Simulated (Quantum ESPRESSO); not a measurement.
**BaFeF4: parallel and opposed starts**

Wanted: the moments of BaFeF4 and the energy of each order that was tried.

Method: PBEsol; plane waves with GBRV 1.5 PBEsol potentials, no spin-orbit coupling, in Quantum ESPRESSO 7.5.

**1. The starting structure**

Symmetry: Cmc2_1, No. 36, orthorhombic system. The conventional cell has a = 4.240 Å, b = 14.873 Å, c = 5.834 Å, α = 90.00°, β = 90.00°, γ = 90.00°. Nearest to Ba lie 10 F at 2.63 to 3.36 Å. Nearest to Fe lie 6 F at 2.00 to 2.12 Å. Nearest to F lie 2 Fe at 2.12 Å and 2 Ba at 2.84 to 3.36 Å. Nearest to F lie 1 Fe at 2.03 Å and 3 Ba at 2.63 to 3.01 Å. F has 1 Fe at 2.03 Å and 3 Ba at 2.64 to 2.71 Å nearest. Nearest to F lie 2 Fe at 2.00 to 2.12 Å and 2 Ba at 2.86 Å. Farther neighbours and most contacts between anions are not listed.

The cell comes from the Crystallography Open Database.

**2. Start 1: ferro ++**

The signs are those of the starting moments on the seeded atoms, the atoms that are given a moment.

Contents of pw.in:

```
&CONTROL
  calculation = 'scf'
  prefix = 'pwscf'
  outdir = './tmp'
  pseudo_dir = './pseudo'
  disk_io = 'nowf'
/
&SYSTEM
  ibrav = 0
  nat = 12
  ntyp = 3
  ecutwfc = 40
  ecutrho = 280
  nbnd = 74
  occupations = 'smearing'
  smearing = 'fd'
  degauss = 0.00367493
  nspin = 2
  starting_magnetization(1) = 0
  starting_magnetization(2) = 0.25
  starting_magnetization(3) = 0
/
&ELECTRONS
  conv_thr = 2.4d-08
  electron_maxstep = 150
  mixing_beta = 0.3
/
ATOMIC_SPECIES
Ba    137.3270 ba_pbesol_v1.uspp.F.UPF
Fe     55.8450 fe_pbesol_v1.5.uspp.F.UPF
F      18.9984 f_pbesol_v1.4.uspp.F.UPF
CELL_PARAMETERS angstrom
   2.1200000000   -7.4365000000    0.0000000000
   2.1200000000    7.4365000000    0.0000000000
   0.0000000000    0.0000000000    5.8340000000
ATOMIC_POSITIONS crystal
Ba      0.1507600000    0.8492400000    0.9600000000
Ba      0.8492400000    0.1507600000    0.4600000000
Fe      0.5864700000    0.4135300000    0.5011600000
Fe      0.4135300000    0.5864700000    0.0011600000
F       0.0799000000    0.9201000000    0.5074000000
F       0.9201000000    0.0799000000    0.0074000000
F       0.6690000000    0.3310000000    0.2236000000
F       0.3310000000    0.6690000000    0.7236000000
F       0.6989000000    0.3011000000    0.6990000000
F       0.3011000000    0.6989000000    0.1990000000
F       0.4689000000    0.5311000000    0.3355000000
F       0.5311000000    0.4689000000    0.8355000000
K_POINTS automatic
6 6 6 0 0 0
```

Run with:

```bash
$ OMP_NUM_THREADS=1 mpirun -n 4 pw.x -nk 4 -in pw.in > pw.out
```

What it wrote:

```text
Program PWSCF v.7.5 starts

     Message from routine setup:
     using ibrav=0 with symmetry is DISCOURAGED, use correct ibrav instead

     K-points division:     npool     =       4
     Subspace diagonalization in iterative solution of the eigenvalue problem:

     G-vector sticks info
     --------------------
     sticks:   dense  smooth     PW     G-vecs:    dense   smooth      PW
     Sum        2515    1437    461                98329    42401    7709

     Using Slab Decomposition

     bravais-lattice index     =            0
     lattice parameter (alat)  =      14.6128  a.u.
     unit-cell volume          =    1241.3592 (a.u.)^3
     number of atoms/cell      =           12
     number of atomic types    =            3
     number of electrons       =       108.00
     number of Kohn-Sham states=           74
     kinetic-energy cutoff     =      40.0000  Ry
     charge density cutoff     =     280.0000  Ry
     scf convergence threshold =      2.4E-08
     mixing beta               =       0.3000
     number of iterations used =            8  plain     mixing
     Exchange-correlation= SLA  PW   PSX  PSC
                           (   1   4  10   8   0   0   0)

     celldm(1)=  14.612842  celldm(2)=   0.000000  celldm(3)=   0.000000
     celldm(4)=   0.000000  celldm(5)=   0.000000  celldm(6)=   0.000000

     crystal axes: (cart. coord. in units of alat)
               a(1) = (   0.274157  -0.961685   0.000000 )
               a(2) = (   0.274157   0.961685   0.000000 )
               a(3) = (   0.000000   0.000000   0.754450 )

     reciprocal axes: (cart. coord. in units 2 pi/alat)
               b(1) = (  1.823770 -0.519921  0.000000 )
               b(2) = (  1.823770  0.519921 -0.000000 )
               b(3) = ( -0.000000  0.000000  1.325468 )

     PseudoPot. # 1 for Ba read from file:
     ba_pbesol_v1.uspp.F.UPF
     Pseudo is Ultrasoft + core correction, Zval = 10.0
     Generated by new atomic code, or converted to UPF format
     Using radial grid of  907 points,  7 beta functions with:
                l(1) =   0
                l(2) =   0
                l(3) =   1
                l(4) =   1
                l(5) =   2
                l(6) =   2
                l(7) =   3
     Q(r) pseudized with  6 coefficients,  rinner =    1.700   1.700   1.700
                                                       1.700   1.700   1.700
                                                       1.700

     PseudoPot. # 2 for Fe read from file:
     fe_pbesol_v1.5.uspp.F.UPF
     Pseudo is Ultrasoft + core correction, Zval = 16.0
     Generated by new atomic code, or converted to UPF format
     Using radial grid of  861 points,  6 beta functions with:
                l(1) =   0
                l(2) =   0
                l(3) =   1
                l(4) =   1
                l(5) =   2
                l(6) =   2
     Q(r) pseudized with  8 coefficients,  rinner =    1.000   1.000   1.000
                                                       1.000   1.000

     PseudoPot. # 3 for F  read from file:
     f_pbesol_v1.4.uspp.F.UPF
     Pseudo is Ultrasoft, Zval =  7.0
     Generated by new atomic code, or converted to UPF format
     Using radial grid of  799 points,  4 beta functions with:
                l(1) =   0
                l(2) =   0
                l(3) =   1
                l(4) =   1
     Q(r) pseudized with  8 coefficients,  rinner =    0.950   0.950   0.950

     atomic species   valence    mass     pseudopotential
     Ba               10.00   137.32700     Ba( 1.00)
     Fe               16.00    55.84500     Fe( 1.00)
     F                 7.00    18.99840     F ( 1.00)

     Starting magnetic structure
     atomic species   magnetization
     Ba              0.000
     Fe              0.250
     F               0.000

      4 Sym. Ops. (no inversion) found ( 2 have fractional translation)

   Cartesian axes

     site n.     atom                  positions (alat units)
         1        Ba     tau(   1) = (   0.2741574   0.6717176   0.7242722  )
         2        Ba     tau(   2) = (   0.2741574  -0.6717176   0.3470471  )
         3        Fe     tau(   3) = (   0.2741574  -0.1663138   0.3781003  )
         4        Fe     tau(   4) = (   0.2741574   0.1663138   0.0008752  )
         5        F      tau(   5) = (   0.2741574   0.8080076   0.3828081  )
         6        F      tau(   6) = (   0.2741574  -0.8080076   0.0055829  )
         7        F      tau(   7) = (   0.2741574  -0.3250495   0.1686951  )
         8        F      tau(   8) = (   0.2741574   0.3250495   0.5459202  )
         9        F      tau(   9) = (   0.2741574  -0.3825582   0.5273607  )
        10        F      tau(  10) = (   0.2741574   0.3825582   0.1501356  )
        11        F      tau(  11) = (   0.2741574   0.0598168   0.2531181  )
        12        F      tau(  12) = (   0.2741574  -0.0598168   0.6303432  )

     number of k points=    52  Fermi-Dirac smearing, width (Ry)=  0.0037
                       cart. coord. in units 2pi/alat
        k(    1) = (   0.0000000   0.0000000   0.0000000), wk =   0.0046296
        k(    2) = (   0.0000000   0.0000000   0.2209114), wk =   0.0092593
        k(    3) = (   0.0000000   0.0000000   0.4418228), wk =   0.0092593
        k(    4) = (   0.0000000   0.0000000  -0.6627342), wk =   0.0046296
        k(    5) = (   0.3039616   0.0866535   0.0000000), wk =   0.0185185
        [... 47 further k-points ...]

     Dense  grid:    98329 G-vectors     FFT dimensions: (  80,  80,  60)

     Smooth grid:    42401 G-vectors     FFT dimensions: (  60,  60,  48)

     Check: negative core charge=   -0.000017
     Generating pointlists ...
     new r_m :   0.1405 (alat units)  2.0525 (a.u.) for type    1
     new r_m :   0.1066 (alat units)  1.5574 (a.u.) for type    2
     new r_m :   0.1066 (alat units)  1.5574 (a.u.) for type    3

     Initial potential from superposition of free atoms

     starting charge     105.9724, renormalised to     108.0000

     negative rho (up, down):  9.869E-02 9.870E-02
     Starting wfcs are   84 randomized atomic wfcs

     Self-consistent Calculation

     iteration #  1     ecut=    40.00 Ry     beta= 0.30
     Davidson diagonalization with overlap
     ethr =  1.00E-02,  avg # of iterations =  3.5

     Threshold (ethr) on eigenvalues was too large:
     Diagonalizing with lowered threshold

     Davidson diagonalization with overlap
     ethr =  5.46E-04,  avg # of iterations =  2.8

     negative rho (up, down):  9.567E-02 9.567E-02

     total energy              =   -1030.01337596 Ry
     estimated scf accuracy    <       0.58732757 Ry

     total magnetization       =     8.00 Bohr mag/cell
     absolute magnetization    =     8.00 Bohr mag/cell

     iteration #  2     ecut=    40.00 Ry     beta= 0.30
     Davidson diagonalization with overlap
     ethr =  5.44E-04,  avg # of iterations =  5.0

     negative rho (up, down):  9.352E-02 9.353E-02

     total energy              =   -1030.08401001 Ry
     estimated scf accuracy    <       0.09410236 Ry

     total magnetization       =     8.00 Bohr mag/cell
     absolute magnetization    =     8.00 Bohr mag/cell

     iteration #  3     ecut=    40.00 Ry     beta= 0.30
     Davidson diagonalization with overlap
     c_bands:  1 eigenvalues not converged
     ethr =  8.71E-05,  avg # of iterations =  9.0

     negative rho (up, down):  9.172E-02 9.171E-02

     total energy              =   -1030.09349883 Ry
     estimated scf accuracy    <       0.02999856 Ry

     total magnetization       =     8.00 Bohr mag/cell
     absolute magnetization    =     8.01 Bohr mag/cell

     [... further iterations left out ...]

     iteration # 12     ecut=    40.00 Ry     beta= 0.30
     Davidson diagonalization with overlap
     ethr =  3.98E-10,  avg # of iterations =  2.0

     negative rho (up, down):  9.030E-02 9.025E-02

     total energy              =   -1030.09875622 Ry
     estimated scf accuracy    <       0.00000024 Ry

     total magnetization       =     8.00 Bohr mag/cell
     absolute magnetization    =     8.05 Bohr mag/cell

     iteration # 13     ecut=    40.00 Ry     beta= 0.30
     Davidson diagonalization with overlap
     ethr =  2.26E-10,  avg # of iterations =  2.0

     negative rho (up, down):  9.030E-02 9.025E-02

     total energy              =   -1030.09875653 Ry
     estimated scf accuracy    <       0.00000011 Ry

     total magnetization       =     8.00 Bohr mag/cell
     absolute magnetization    =     8.04 Bohr mag/cell

     iteration # 14     ecut=    40.00 Ry     beta= 0.30
     Davidson diagonalization with overlap
     ethr =  1.04E-10,  avg # of iterations =  2.3

     negative rho (up, down):  9.029E-02 9.025E-02

     total energy              =   -1030.09875672 Ry
     estimated scf accuracy    <       0.00000005 Ry

     total magnetization       =     8.00 Bohr mag/cell
     absolute magnetization    =     8.04 Bohr mag/cell

     iteration # 15     ecut=    40.00 Ry     beta= 0.30
     Davidson diagonalization with overlap
     ethr =  4.79E-11,  avg # of iterations =  2.5

     negative rho (up, down):  9.030E-02 9.025E-02

     Magnetic moment per site  (integrated on atomic sphere of radius R)
     atom   1 (R=0.140)  charge=  6.2713  magn=  0.0005
     atom   2 (R=0.140)  charge=  6.2713  magn=  0.0005
     atom   3 (R=0.107)  charge= 13.2001  magn=  3.3535
     atom   4 (R=0.107)  charge= 13.2001  magn=  3.3535
     atom   5 (R=0.107)  charge=  6.4698  magn=  0.0794
     atom   6 (R=0.107)  charge=  6.4698  magn=  0.0794
     atom   7 (R=0.107)  charge=  6.4907  magn=  0.0513
     atom   8 (R=0.107)  charge=  6.4907  magn=  0.0513
     atom   9 (R=0.107)  charge=  6.4985  magn=  0.0489
     atom  10 (R=0.107)  charge=  6.4985  magn=  0.0489
     atom  11 (R=0.107)  charge=  6.4957  magn=  0.0850
     atom  12 (R=0.107)  charge=  6.4957  magn=  0.0850

     End of self-consistent calculation

     Number of k-points >= 100: set verbosity='high' to print the bands.

     the Fermi energy is     8.8806 ev

!    total energy              =   -1030.09875688 Ry
     estimated scf accuracy    <       0.00000001 Ry
     smearing contrib. (-TS)   =      -0.00671137 Ry
     internal energy E=F+TS    =   -1030.09204551 Ry

     The total energy is F=E-TS. E is the sum of the following terms:
     one-electron contribution =    -648.91429392 Ry
     hartree contribution      =     380.09917091 Ry
     xc contribution           =    -187.20473918 Ry
     ewald contribution        =    -574.07218331 Ry

     total magnetization       =     8.00 Bohr mag/cell
     absolute magnetization    =     8.04 Bohr mag/cell

     convergence has been achieved in  15 iterations

=------------------------------------------------------------------------------=
   JOB DONE.
=------------------------------------------------------------------------------=
```

The job ended after 6.8 min (4 MPI ranks of Arm Neoverse V2, shared host; peak memory 1.7 GiB; 27 min of CPU time).

Spin moment in the atom's sphere by atom:

```tsv
atom	spin moment in the atom's sphere (μB)
Ba1	0.00
Ba2	0.00
Fe3	3.35
Fe4	3.35
F5	0.08
F6	0.08
F7	0.05
F8	0.05
F9	0.05
F10	0.05
F11	0.09
F12	0.09
```

Read from the output:

| Quantity | Value |
| --- | --- |
| smearing term TS | 0.09131 eV |
| magnetization | 8 μB |
| absolute magnetization | 8.045 μB |
| final state | ferromagnetic |

Spin density in the bc plane of the conventional cell at fractional x = 0.000, with atoms of Ba and Fe and F within 0.2 Å of it.

Ten even steps from '0' (0.0 e/Å³) to '9' (7.6 e/Å³), each cell a mean:
```
000000000000000000000002661000000000000000
000000000000000000000000110000000000000000
000000000000000000000000000000000000000000
000000000000000000000000000000000000000000
000000000000000000000000000000000000000000
000000000000000000000000000000000000000000
000000000000000013200000000000000000000000
000000000000000059610000000000000000000000
000000000000000037400000000000000000000000
000000000000000001000000000000000000000000
000000000000000000000000000000000000000000
000000000000000000000000000000000000000000
000000000000000000000000000000000000000000
000000000000000000000000000000000000000000
000000000000000000000001330000000000000000
000000000000000000000003982000000000000000
```
Columns run along b (14.9 Å), rows up along c (5.8 Å), edges of the conventional cell, whose origin can differ from the input's. Atoms in or near the plane, at fractional coordinates: Ba at (0.85, 0.96), Ba at (0.15, 0.46), Fe at (0.41, 0.50), Fe at (0.59, 0.00), F at (0.92, 0.51), F at (0.08, 0.01), F at (0.33, 0.22), F at (0.67, 0.72), F at (0.30, 0.70), F at (0.70, 0.20), F at (0.53, 0.34), F at (0.47, 0.84).

Valence density in the bc plane of the conventional cell at fractional x = 0.000, with atoms of Ba and Fe and F within 0.2 Å of it. It is the smooth field of the valence electrons, not physical close to the nuclei.

Ten steps, logarithmic in the rise over the least value, from '0' (-1 e/Å³) to '9' (23 e/Å³), each cell a mean:
```
446775433333333334455447996444344551255433
344554433334444344577545664444444454454433
334444333344444444688644444555444455544433
333333333345765444577544445786443444444333
333334443446886444444443345787443334444433
333444444446775444444433344665443333444444
333445554444554468754333334444433333457654
334455445444444589964444333443333334468864
334454045443344589854454443333333333467754
334455455443444456544676443344433333445544
333445554444455544445787544444443333344443
333444444434578644444676444467644333333333
334444443334588644334444444578754444443333
344444433334566543333444444467654444444333
446764433333444443333446875445544455554433
457875433333344333444448997444444554454433
```
Columns run along b (14.9 Å), rows up along c (5.8 Å), edges of the conventional cell, whose origin can differ from the input's. Atoms in or near the plane, at fractional coordinates: Ba at (0.85, 0.96), Ba at (0.15, 0.46), Fe at (0.41, 0.50), Fe at (0.59, 0.00), F at (0.92, 0.51), F at (0.08, 0.01), F at (0.33, 0.22), F at (0.67, 0.72), F at (0.30, 0.70), F at (0.70, 0.20), F at (0.53, 0.34), F at (0.47, 0.84).

[end of part 1 of 2]

[Logs and program files are shortened in this print: banners, set-up blocks, solver, clock and traceback lines can be left out without a mark of their own.]

[Logs are printed without paths, hosts, clocks, repeated set-up lines and the standing remarks that a program may print on its own settings, such as how far it seeks lower states.]

[Hosts, paths, dates, database ids (printed as entryN), source tags and the programs' standing remarks are cut or masked in the printed files.]

[Where a cell is said to come from a database of computed structures, the database is the Materials Project.]
